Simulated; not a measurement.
# Pb_Ga (0) in a 72-atom cell of GaN (P6_3mc)

Aim: the structure, spin and electronic states of Pb_Ga in GaN (P6_3mc) with charge 0. The model is a cell of 72 host atoms with 1 Ga taken out and 1 Pb put in.

Method: plane-wave PAW DFT, r2SCAN; relaxation and single points of a defect supercell.

### 1. Starting point

The cell holds 72 atoms: 35 Ga, 36 N and 1 Pb. Its edges and angles: a = 9.550 Å, b = 9.550 Å, c = 10.368 Å, α = 90.0°, β = 90.0°, γ = 120.0°. It derives from GaN (space group P6_3mc). Nearest the centre at fractional (0.444, 0.556, 0.500): Pb34 at 0.00 Å, N11 at 1.95 Å, N43 at 1.95 Å, N35 at 1.95 Å, N40 at 1.95 Å, Ga9 at 3.18 Å, Ga13 at 3.18 Å, Ga41 at 3.18 Å.

As a file:

```xyz
72
Lattice="9.5498 0.0000 0.0000 -4.7749 8.2704 0.0000 0.0000 0.0000 10.3677" Properties=species:S:1:pos:R:3 pbc="T T T"
Ga    1.5916    0.9189    2.5873
Ga    0.0000    1.8379    5.1792
N     1.5916    0.9189    4.5405
N     0.0000    1.8379    1.9486
Ga    1.5916    0.9189    7.7711
Ga    0.0000    1.8379   10.3630
N     1.5916    0.9189    9.7243
N     0.0000    1.8379    7.1324
Ga    0.0000    3.6757    2.5873
Ga   -1.5916    4.5947    5.1792
N     0.0000    3.6757    4.5405
N    -1.5916    4.5947    1.9486
Ga    0.0000    3.6757    7.7711
Ga   -1.5916    4.5947   10.3630
N     0.0000    3.6757    9.7243
N    -1.5916    4.5947    7.1324
Ga   -1.5916    6.4325    2.5873
Ga   -3.1833    7.3515    5.1792
N    -1.5916    6.4325    4.5405
N    -3.1833    7.3515    1.9486
Ga   -1.5916    6.4325    7.7711
Ga   -3.1833    7.3515   10.3630
N    -1.5916    6.4325    9.7243
N    -3.1833    7.3515    7.1324
Ga    4.7749    0.9189    2.5873
Ga    3.1833    1.8379    5.1792
N     4.7749    0.9189    4.5405
N     3.1833    1.8379    1.9486
Ga    4.7749    0.9189    7.7711
Ga    3.1833    1.8379   10.3630
N     4.7749    0.9189    9.7243
N     3.1833    1.8379    7.1324
Ga    3.1833    3.6757    2.5873
Pb    1.5916    4.5947    5.1792
N     3.1833    3.6757    4.5405
N     1.5916    4.5947    1.9486
Ga    3.1833    3.6757    7.7711
Ga    1.5916    4.5947   10.3630
N     3.1833    3.6757    9.7243
N     1.5916    4.5947    7.1324
Ga    1.5916    6.4325    2.5873
Ga    0.0000    7.3515    5.1792
N     1.5916    6.4325    4.5405
N     0.0000    7.3515    1.9486
Ga    1.5916    6.4325    7.7711
Ga    0.0000    7.3515   10.3630
N     1.5916    6.4325    9.7243
N     0.0000    7.3515    7.1324
Ga    7.9582    0.9189    2.5873
Ga    6.3665    1.8379    5.1792
N     7.9582    0.9189    4.5405
N     6.3665    1.8379    1.9486
Ga    7.9582    0.9189    7.7711
Ga    6.3665    1.8379   10.3630
N     7.9582    0.9189    9.7243
N     6.3665    1.8379    7.1324
Ga    6.3665    3.6757    2.5873
Ga    4.7749    4.5947    5.1792
N     6.3665    3.6757    4.5405
N     4.7749    4.5947    1.9486
Ga    6.3665    3.6757    7.7711
Ga    4.7749    4.5947   10.3630
N     6.3665    3.6757    9.7243
N     4.7749    4.5947    7.1324
Ga    4.7749    6.4325    2.5873
Ga    3.1833    7.3515    5.1792
N     4.7749    6.4325    4.5405
N     3.1833    7.3515    1.9486
Ga    4.7749    6.4325    7.7711
Ga    3.1833    7.3515   10.3630
N     4.7749    6.4325    9.7243
N     3.1833    7.3515    7.1324
```

The host's dielectric constants go in as inputs: (5.83, 5.83, 6.02) for the electrons alone, (10.10, 10.10, 11.19) with the ions, computed on the host (DFPT, PBEsol, on the r2SCAN cell), and a cell off the functional's own equilibrium shifts the ionic part.

The cell's shortest repeat is 9.5 Å.

The total moment is held at 1 μB.

### 2. Geometry, r2SCAN

Random displacements of about 0.05 Å break the site symmetry at the start, so that the relaxation can reach a distorted minimum if there is one. Forces are taken at one point at (¼, ¼, ¼). The electron count is odd, so at least one spin is unpaired; this run locks the moment at 1 μB.

The input, q0_M1.relax/input.yaml:

```yaml
crystal:
  lattice:
    - [9.54981763, 0.0, 0.0]
    - [-4.77490882, 8.27038467, 0.0]
    - [0.0, 0.0, 10.36766323]
  atoms:
    - { symbol: Ga, position: [0.22222222, 0.11111111, 0.24955312] }
    - { symbol: Ga, position: [0.11111111, 0.22222222, 0.49955312] }
    - { symbol: "N", position: [0.22222222, 0.11111111, 0.43794688] }
    - { symbol: "N", position: [0.11111111, 0.22222222, 0.18794688] }
    - { symbol: Ga, position: [0.22222222, 0.11111111, 0.74955312] }
    - { symbol: Ga, position: [0.11111111, 0.22222222, 0.99955312] }
    - { symbol: "N", position: [0.22222222, 0.11111111, 0.93794688] }
    - { symbol: "N", position: [0.11111111, 0.22222222, 0.68794688] }
    - { symbol: Ga, position: [0.22222222, 0.44444444, 0.24955312] }
    - { symbol: Ga, position: [0.11111111, 0.55555556, 0.49955312] }
    - { symbol: "N", position: [0.22222222, 0.44444444, 0.43794688] }
    - { symbol: "N", position: [0.11111111, 0.55555556, 0.18794688] }
    - { symbol: Ga, position: [0.22222222, 0.44444444, 0.74955312] }
    - { symbol: Ga, position: [0.11111111, 0.55555556, 0.99955312] }
    - { symbol: "N", position: [0.22222222, 0.44444444, 0.93794688] }
    - { symbol: "N", position: [0.11111111, 0.55555556, 0.68794688] }
    - { symbol: Ga, position: [0.22222222, 0.77777778, 0.24955312] }
    - { symbol: Ga, position: [0.11111111, 0.88888889, 0.49955312] }
    - { symbol: "N", position: [0.22222222, 0.77777778, 0.43794688] }
    - { symbol: "N", position: [0.11111111, 0.88888889, 0.18794688] }
    - { symbol: Ga, position: [0.22222222, 0.77777778, 0.74955312] }
    - { symbol: Ga, position: [0.11111111, 0.88888889, 0.99955312] }
    - { symbol: "N", position: [0.22222222, 0.77777778, 0.93794688] }
    - { symbol: "N", position: [0.11111111, 0.88888889, 0.68794688] }
    - { symbol: Ga, position: [0.55555556, 0.11111111, 0.24955312] }
    - { symbol: Ga, position: [0.44444444, 0.22222222, 0.49955312] }
    - { symbol: "N", position: [0.55555556, 0.11111111, 0.43794688] }
    - { symbol: "N", position: [0.44444444, 0.22222222, 0.18794688] }
    - { symbol: Ga, position: [0.55555556, 0.11111111, 0.74955312] }
    - { symbol: Ga, position: [0.44444444, 0.22222222, 0.99955312] }
    - { symbol: "N", position: [0.55555556, 0.11111111, 0.93794688] }
    - { symbol: "N", position: [0.44444444, 0.22222222, 0.68794688] }
    - { symbol: Ga, position: [0.55555556, 0.44444444, 0.24955312] }
    - { symbol: Pb, position: [0.44444444, 0.55555556, 0.49955312] }
    - { symbol: "N", position: [0.55555556, 0.44444444, 0.43794688] }
    - { symbol: "N", position: [0.44444444, 0.55555556, 0.18794688] }
    - { symbol: Ga, position: [0.55555556, 0.44444444, 0.74955312] }
    - { symbol: Ga, position: [0.44444444, 0.55555556, 0.99955312] }
    - { symbol: "N", position: [0.55555556, 0.44444444, 0.93794688] }
    - { symbol: "N", position: [0.44444444, 0.55555556, 0.68794688] }
    - { symbol: Ga, position: [0.55555556, 0.77777778, 0.24955312] }
    - { symbol: Ga, position: [0.44444444, 0.88888889, 0.49955312] }
    - { symbol: "N", position: [0.55555556, 0.77777778, 0.43794688] }
    - { symbol: "N", position: [0.44444444, 0.88888889, 0.18794688] }
    - { symbol: Ga, position: [0.55555556, 0.77777778, 0.74955312] }
    - { symbol: Ga, position: [0.44444444, 0.88888889, 0.99955312] }
    - { symbol: "N", position: [0.55555556, 0.77777778, 0.93794688] }
    - { symbol: "N", position: [0.44444444, 0.88888889, 0.68794688] }
    - { symbol: Ga, position: [0.88888889, 0.11111111, 0.24955312] }
    - { symbol: Ga, position: [0.77777778, 0.22222222, 0.49955312] }
    - { symbol: "N", position: [0.88888889, 0.11111111, 0.43794688] }
    - { symbol: "N", position: [0.77777778, 0.22222222, 0.18794688] }
    - { symbol: Ga, position: [0.88888889, 0.11111111, 0.74955312] }
    - { symbol: Ga, position: [0.77777778, 0.22222222, 0.99955312] }
    - { symbol: "N", position: [0.88888889, 0.11111111, 0.93794688] }
    - { symbol: "N", position: [0.77777778, 0.22222222, 0.68794688] }
    - { symbol: Ga, position: [0.88888889, 0.44444444, 0.24955312] }
    - { symbol: Ga, position: [0.77777778, 0.55555556, 0.49955312] }
    - { symbol: "N", position: [0.88888889, 0.44444444, 0.43794688] }
    - { symbol: "N", position: [0.77777778, 0.55555556, 0.18794688] }
    - { symbol: Ga, position: [0.88888889, 0.44444444, 0.74955312] }
    - { symbol: Ga, position: [0.77777778, 0.55555556, 0.99955312] }
    - { symbol: "N", position: [0.88888889, 0.44444444, 0.93794688] }
    - { symbol: "N", position: [0.77777778, 0.55555556, 0.68794688] }
    - { symbol: Ga, position: [0.88888889, 0.77777778, 0.24955312] }
    - { symbol: Ga, position: [0.77777778, 0.88888889, 0.49955312] }
    - { symbol: "N", position: [0.88888889, 0.77777778, 0.43794688] }
    - { symbol: "N", position: [0.77777778, 0.88888889, 0.18794688] }
    - { symbol: Ga, position: [0.88888889, 0.77777778, 0.74955312] }
    - { symbol: Ga, position: [0.77777778, 0.88888889, 0.99955312] }
    - { symbol: "N", position: [0.88888889, 0.77777778, 0.93794688] }
    - { symbol: "N", position: [0.77777778, 0.88888889, 0.68794688] }
  host:
    repeats: [3, 3, 2]
    atoms:
      - { symbol: Ga, position: [0.66666667, 0.33333333, 0.49910624] }
      - { symbol: Ga, position: [0.33333333, 0.66666667, 0.99910624] }
      - { symbol: "N", position: [0.66666667, 0.33333333, 0.87589376] }
      - { symbol: "N", position: [0.33333333, 0.66666667, 0.37589376] }
basis:
  ecutwfc: 500
  xc_grid: 2
hamiltonian:
  xc: r2scan
  pseudopotentials: { kind: paw, paw: { folder: soft_1 } }
kpoints:
  mp_grid: { grid: [1, 1, 1], shift: [0.25, 0.25, 0.25] }
magnetization:
  spin_polarized: true
  initial_magnetization: 1
  spin_locking: { lock_magnetization: hard }
scf:
  occupations: { method: fixed }
  max_iter: 100
output:
  forces: true
  charged_corrections:
    epsilon: [5.83, 5.83, 6.02]
    static_epsilon: [10.1, 10.1, 11.19]
    defect_position: [0.444444, 0.555556, 0.499553]
relax:
  f_tol: 0.02
  max_steps: 80
  random_displacement: { amplitude: 0.05, seed: 2141 }
checkpoint:
  write: "../q0_M1.relax.run"
  compress: false
  write_wavefunctions: true
  write_every: 100000
```

Run with:

```console
> dft run input.yaml --threads 4 --pin off --max-ram 15073MiB --backend cpu --events-out ev --progress --plain --runs-dir out
```

Numbers of over 12 decimals in the logs are rounded to 6 here.

What it wrote:

```text
[... repeated set-up lines and file paths are left out, and long positions are rounded to six places ...]
Warning: This run holds its total moment fixed (magnetization.spin_locking.lock_magnetization: hard) and mixes its density by anderson or broyden (scf.mixing.algorithm, typed or taken by auto). [...]
Engine: dft, aarch64-unknown-linux-gnu
Pseudopotentials: kind: paw
Pseudopotential: Ga, paw, valence charge 13, recommended cutoff 500 eV (meta_gga), soft_1/Ga.paw
Pseudopotential: N, paw, valence charge 5, recommended cutoff 500 eV (meta_gga), soft_1/N.paw
Pseudopotential: Pb, paw, valence charge 14, recommended cutoff 500 eV (meta_gga), soft_1/Pb.paw
Functional definition: r2SCAN
  parameter k0 = 0.174
  parameter k1 = 0.065
  parameter a1 = 4.9479
  exchange = r2scan_x(k0 = k0, k1 = k1, a1 = a1)
  correlation = r2scan_c
Crystal: 72 atoms, lattice volume = 818.845 Å³
Basis set: ecut = 500 eV, 20899 PW (Γ), exchange–correlation on 144×144×160 points (8 copies of the dense FFT grid, shifted against one another)
Bands: 397, of which v1, the nominal top of the filled ones, is band 325 counted from 1 (324 counted from 0)
Symmetry: 1 space group operations
k-points: 1
Non-local potential: Ga, projectors of the file, l = 0: 2, l = 1: 2, l = 2: 3, l = 3: 1
Non-local potential: N, projectors of the file, l = 0: 2, l = 1: 2, l = 2: 1
Non-local potential: Pb, projectors of the file, l = 0: 2, l = 1: 2, l = 2: 2, l = 3: 1
PAW form: soft (Blöchl's): semilocal exchange-correlation on the pseudo side does not see the compensation charge
PAW frozen core: Ga, regenerated for the run's functional (the file was generated under x = pbe(κ = 0.804, μ = 0.219515), c = pbe(β = 0.066725))
PAW frozen core: N, regenerated for the run's functional (the file was generated under x = pbe(κ = 0.804, μ = 0.219515), c = pbe(β = 0.066725))
PAW frozen core: Pb, regenerated for the run's functional (the file was generated under x = pbe(κ = 0.804, μ = 0.219515), c = pbe(β = 0.066725))
PAW one-centre angular grid: Ga, 590 points (default); XC on 160 Gauss nodes
PAW one-centre angular grid: N, 302 points (default); XC on 160 Gauss nodes
PAW one-centre angular grid: Pb, 590 points (default); XC on 160 Gauss nodes
Initial density: superposition of atomic densities (chi_scale 0.1, normalization cell, long waves kept (reshape's long-wave potential 0.34 eV rms))
Starting moments: Σ|m| = 1 μB on 72 of 72 sites
Initial wavefunctions: pseudopotential atomic-orbital guess
Functional: x = r2scan, c = r2scan; τ floored in thin density (d = 2e-4 eV/Å³)
SCF iter   1: F=—  HF=-158494.562936 eV  |F-HF|=—  |Δ(HF+E_count)|=         —  Δρ=5.96e-2 (↑5.79e-2 ↓5.96e-2)  dr2=9.93e1  dr2_τ=2.68e0  dr2_m=2.01e-2  M=1.000 μB ∫|m|=1.036 μB  β_m=1.20  ethr=3.10e-3  ⟨swp⟩=5.0  Hψ=2718  notcnv=0  defer=138
preconditioner: auto → Resta (q_TF=auto, 2.625 Å⁻¹)  ε∞=4.4  [insulator: Δε(μ)=0.784 eV  Ē_g=17.947 eV  n_scr=236 (ndim 8)  ℏωp=33.1 eV  f_vac=0.000  ε∞_Penn≈4.4]
spin=Collinear: Resta preconditioning applied to the charge; magnetization (m = ρ↑ − ρ↓) channel mixes plain (no charge-response kernel on spin).
SCF iter   2: F=—  HF=-158477.852019 eV  |F-HF|=—  |Δ(HF+E_count)|=    1.67e1  Δρ=3.73e-2 (↑3.73e-2 ↓3.68e-2)  dr2=3.59e1  dr2_τ=1.39e-1  dr2_m=9.98e-4  M=1.000 μB ∫|m|=1.093 μB  β_m=1.20  ethr=3.10e-3  ⟨swp⟩=3.0  Hψ=1517  notcnv=0  defer=140  κ⁻¹=1.0e0(r=1)
SCF iter   3: F=—  HF=-158474.213818 eV  |F-HF|=—  |Δ(HF+E_count)|=    3.64e0  Δρ=1.70e-2 (↑1.66e-2 ↓1.70e-2)  dr2=5.49e0  dr2_τ=3.17e-2  dr2_m=2.18e-3  M=1.000 μB ∫|m|=1.186 μB  β_m=1.20  ethr=3.10e-3  ⟨swp⟩=4.0  Hψ=1357  notcnv=0  defer=132  κ⁻¹=7.6e-2(r=2)
SCF iter   4: F=—  HF=-158473.976252 eV  |F-HF|=—  |Δ(HF+E_count)|=   2.38e-1  Δρ=9.65e-3 (↑9.65e-3 ↓9.10e-3)  dr2=1.64e0  dr2_τ=1.58e-2  dr2_m=1.86e-3  M=1.000 μB ∫|m|=1.152 μB  β_m=1.20  ethr=8.47e-4  ⟨swp⟩=3.5  Hψ=963  notcnv=0  defer=141  κ⁻¹=1.0e-2(r=3)
SCF iter   5: F=—  HF=-158473.846593 eV  |F-HF|=—  |Δ(HF+E_count)|=   1.30e-1  Δρ=2.18e-3 (↑2.18e-3 ↓1.90e-3)  dr2=1.15e-1  dr2_τ=7.04e-4  dr2_m=2.15e-3  M=1.000 μB ∫|m|=1.123 μB  β_m=1.20  ethr=2.53e-4  ⟨swp⟩=3.0  Hψ=989  notcnv=0  defer=141  κ⁻¹=6.1e-4(r=4)
SCF iter   6: F=—  HF=-158473.880891 eV  |F-HF|=—  |Δ(HF+E_count)|=   3.43e-2  Δρ=1.81e-3 (↑1.62e-3 ↓1.81e-3)  dr2=4.93e-2  dr2_τ=3.82e-4  dr2_m=1.66e-4  M=1.000 μB ∫|m|=1.135 μB  β_m=1.20  ethr=1.78e-5  ⟨swp⟩=3.5  Hψ=1119  notcnv=0  defer=141  κ⁻¹=3.6e-4(r=5)
SCF iter   7: F=—  HF=-158473.910584 eV  |F-HF|=—  |Δ(HF+E_count)|=   2.97e-2  Δρ=7.64e-4 (↑7.23e-4 ↓7.64e-4)  dr2=8.57e-3  dr2_τ=8.54e-5  dr2_m=4.02e-4  M=1.000 μB ∫|m|=1.146 μB  β_m=1.20  ethr=7.59e-6  ⟨swp⟩=3.5  Hψ=1321  notcnv=0  defer=141  κ⁻¹=4.6e-5(r=6)
SCF iter   8: F=—  HF=-158473.912945 eV  |F-HF|=—  |Δ(HF+E_count)|=   2.36e-3  Δρ=3.09e-4 (↑3.09e-4 ↓3.01e-4)  dr2=1.73e-3  dr2_τ=2.01e-5  dr2_m=2.20e-5  M=1.000 μB ∫|m|=1.127 μB  β_m=1.20  ethr=1.32e-6  ⟨swp⟩=2.5  Hψ=1484  notcnv=0  defer=141  κ⁻¹=3.3e-5(r=7)
SCF iter   9: F=—  HF=-158473.912676 eV  |F-HF|=—  |Δ(HF+E_count)|=   2.70e-4  Δρ=1.26e-4 (↑1.24e-4 ↓1.26e-4)  dr2=2.10e-4  dr2_τ=5.94e-6  dr2_m=3.73e-5  M=1.000 μB ∫|m|=1.123 μB  β_m=1.20  ethr=2.66e-7  ⟨swp⟩=2.5  Hψ=1313  notcnv=0  defer=141  κ⁻¹=3.5e-6(r=8)
[...]
relax step   3: F+E_penalty+E_count = -158479.44209213 eV  Δ(F+E_penalty+E_count) = -1.236e0 eV  max|allowed force component| = 2.218e-1 eV/Å  Δτ_max = 0.1798 Å  (8 SCF iters, dr2 threshold 1.00e-4 eV, accepted)
relax step   4: F+E_penalty+E_count = -158479.46290647 eV  Δ(F+E_penalty+E_count) = -2.081e-2 eV  max|allowed force component| = 4.307e-2 eV/Å  Δτ_max = 0.0180 Å  (8 SCF iters, dr2 threshold 3.08e-6 eV, accepted)
relax step   5: F+E_penalty+E_count = -158479.46315783 eV  Δ(F+E_penalty+E_count) = -2.514e-4 eV  max|allowed force component| = 4.056e-2 eV/Å  Δτ_max = 0.0197 Å  (9 SCF iters, accepted)
relax step   6: F+E_penalty+E_count = -158479.46357394 eV  Δ(F+E_penalty+E_count) = -4.161e-4 eV  max|allowed force component| = 2.068e-2 eV/Å  Δτ_max = 0.0150 Å  (8 SCF iters, accepted)
[...]
relax step   7: F+E_penalty+E_count = -158479.46371792 eV  Δ(F+E_penalty+E_count) = -1.440e-4 eV  max|allowed force component| = 6.990e-3 eV/Å  Δτ_max = 0.0042 Å  (7 SCF iters, accepted)
NSCF: frozen V_eff on 1 k-points
the band table was solved once a step of the walk had ended and its energy, with any forces and stress, was formed, with the checks that follow a solve (3064 applications of the Hamiltonian). They found nothing against the state; [...]
iter 1 solved again at ethr=2.61e-12 eV; its pass at ethr=3.10e-3 eV (dr2=1.69e-8 eV) is discarded
SCF iter   1: F=—  HF=-158479.463718 eV  |F-HF|=—  |Δ(HF+E_count)|=         —  Δρ=9.19e-7 (↑8.96e-7 ↓9.19e-7)  dr2=1.69e-8  dr2_τ=1.95e-10  dr2_m=2.83e-10  M=1.000 μB ∫|m|=1.274 μB  β_m=1.20  ethr=2.61e-12  ⟨swp⟩=2.0  Hψ=2798  notcnv=0
SCF iter   2: F=-158479.463718 eV  HF=-158479.463718 eV  |F-HF|=1.80e-8  |Δ(HF+E_count)|=   1.63e-8  Δρ=6.39e-7 (↑6.39e-7 ↓6.38e-7)  dr2=8.87e-9  dr2_τ=8.25e-11  dr2_m=9.16e-12  M=1.000 μB ∫|m|=1.274 μB  ethr=2.61e-12  ⟨swp⟩=2.5  Hψ=1452  notcnv=0
SCF 8 converged in 2 iterations: F = -158479.463718 eV  dr2 = 8.87e-9
NSCF: frozen V_eff on 1 k-points
the band table was solved once a step of the walk had ended and its energy, with any forces and stress, was formed, with the checks that follow a solve (2250 applications of the Hamiltonian). They found nothing against the state; [...]
SCF converged after 2 iterations
Stability not checked: this state was not tested for a lower state beside it, because the mixer in use, unlike msr1, does not test its closes by its own steps (another_mixer; see scf.mixing.algorithm and scf.lower_state_search)
Magnetization: 1.0000 μB (325.0000 up, 324.0000 down)
Absolute magnetization: 1.2203 μB (∫|ρ↑−ρ↓|, with the PAW one-centre terms)
Spin contamination: 0.0065 ħ² per cell (⟨S²⟩ above its minimum at these occupations)
Per-site moments (μB) at R_I (Å): [(7.427864661198672e-5, 0.799736), (-0.00072786, 0.787420), (0.00025094, 0.802255), [... 69 left out ...]
Free energy (F): -158479.463718 eV
Harris-Foulkes:  -158479.463718 eV  (|F-HF|=1.80e-8)
Internal energy: -158479.463718 eV  (E = F + TS)
E sigma→0 (E₀):  -158479.463718 eV
Fermi energy:    11.778922 (↑ 11.778922, ↓ 9.433156) eV
--- Per-component energies (eV) ---
  E_band       = -413.644115
  E_kinetic    = 8858.501746
  E_local      = -50474.405005  (includes V_loc(G=0)·N_el)
  E_nonlocal   = -1509.831925
  E_hartree    = 31852.514356
  E_xc         = -4313.674366
  E_vxc        = -5144.120206  (∫ρ·V_xc dr)
  E_paw        = -85506.165659  (= ΣΔE_a)
  E_vpaw       = -16131.716969  (= ΣTr[D̂ρ^β])
  E_aug_tail   = 0.000839  (compensation charges beyond the density's cutoff)
  E_vtau       = 282.898837  (kinetic-family band-sum trace: ∫τ·v_τ [+ j·A + Jᵃ·Aᵃ] dr)
  E_ewald      = -57363.447386
  E_core_change = -22.956318  (= ΣΔE_core)
  E_smearing   = -0.000000  (= −TS)
  E_closure    = 0.000000  (closes the sum)
  Σ components = -158479.463718   (vs F -158479.463718, Δ=0.00e0)
--- Forces (eV/Å), atoms counted from 1 ---
  atom   1  Ga     0.00070949    -0.00046501    -0.00040952
  atom   2  Ga     0.00048666     0.00024680     0.00085031
  [... 6 atoms left out ...]
  atom   9  Ga    -0.00108224    -0.00118185    -0.00023646
  [... 1 atom left out ...]
  atom  11  N      0.00018775    -0.00132974    -0.00098034
  [... 1 atom left out ...]
  atom  13  Ga     0.00155313     0.00066671    -0.00132127
  [... 19 atoms left out ...]
  atom  33  Ga     0.00139474    -0.00112429    -0.00087687
  atom  34  Pb     0.00096778    -0.00148901     0.00706032
  atom  35  N      0.00110487    -0.00062912     0.00094836
  [... 4 atoms left out ...]
  atom  40  N      0.00102231    -0.00024093    -0.00139054
  atom  41  Ga     0.00012051     0.00102917    -0.00081820
  [... 1 atom left out ...]
  atom  43  N      0.00131108     0.00133638    -0.00117972
  [... 1 atom left out ...]
  atom  45  Ga     0.00007954    -0.00162790    -0.00118677
  [... 27 atoms left out ...]
  max |Σ_I F_I| component: 6.18e-3 eV/Å
--- Band table (eV) ---
  k-point 0 ↑: bands = ["-7.1190", "-7.0796", "-7.0193", "-6.9205", [... 389 left out ...] "18.9225", "18.9763", "19.0863", "19.1744"]
  k-point 0 ↓: bands = ["-7.0106", "-6.9511", "-6.9010", "-6.8446", [... 389 left out ...] "18.9479", "19.0019", "19.1019", "19.1877"]
--- Relaxed structure (7 steps of the walk, 7 accepted, 0 SCFs on fresh bases) ---
  F+E_penalty+E_count = -158479.46371792 eV   max|allowed force component| = 6.990e-3 eV/Å
  atoms:
    - { symbol: Ga, position: [0.222326, 0.110565, 0.248995] }
    - { symbol: Ga, position: [0.107091, 0.218563, 0.499128] }
    [... 6 atoms left out ...]
    - { symbol: Ga, position: [0.217999, 0.441956, 0.242251] }
    [... 1 atom left out ...]
    - { symbol: N, position: [0.192202, 0.429291, 0.426362] }
    [... 1 atom left out ...]
    - { symbol: Ga, position: [0.217629, 0.441845, 0.756594] }
    [... 19 atoms left out ...]
    - { symbol: Ga, position: [0.557918, 0.442225, 0.242500] }
    - { symbol: Pb, position: [0.443494, 0.556322, 0.502333] }
    - { symbol: N, position: [0.569080, 0.431089, 0.426902] }
    [... 4 atoms left out ...]
    - { symbol: N, position: [0.444701, 0.555435, 0.720845] }
    - { symbol: Ga, position: [0.558157, 0.782096, 0.242297] }
    [... 1 atom left out ...]
    - { symbol: N, position: [0.570626, 0.807586, 0.426441] }
    [... 1 atom left out ...]
    - { symbol: Ga, position: [0.558289, 0.782533, 0.756603] }
    [... 27 atoms left out ...]
```

Elapsed: 7.4 min, on 4 threads of Arm Neoverse V2, shared host; peak memory 5 GiB; 29 min of CPU time.

(Part 1 of 2 ends here.)

[Logs are printed without paths, hosts, clocks, repeated set-up lines and the standing remarks that a program may print on its own settings, such as how far it seeks lower states.]

[Hosts, paths, dates, database ids (printed as entryN), source tags and the programs' standing remarks are cut or masked in the printed files.]

[A defect's name tells the site on which it was built; relaxed atoms can leave that site.]

[For some hosts the program warned that the k-mesh of the response run may be too coarse for force constants and the static dielectric constant; such warnings are not shown here.]
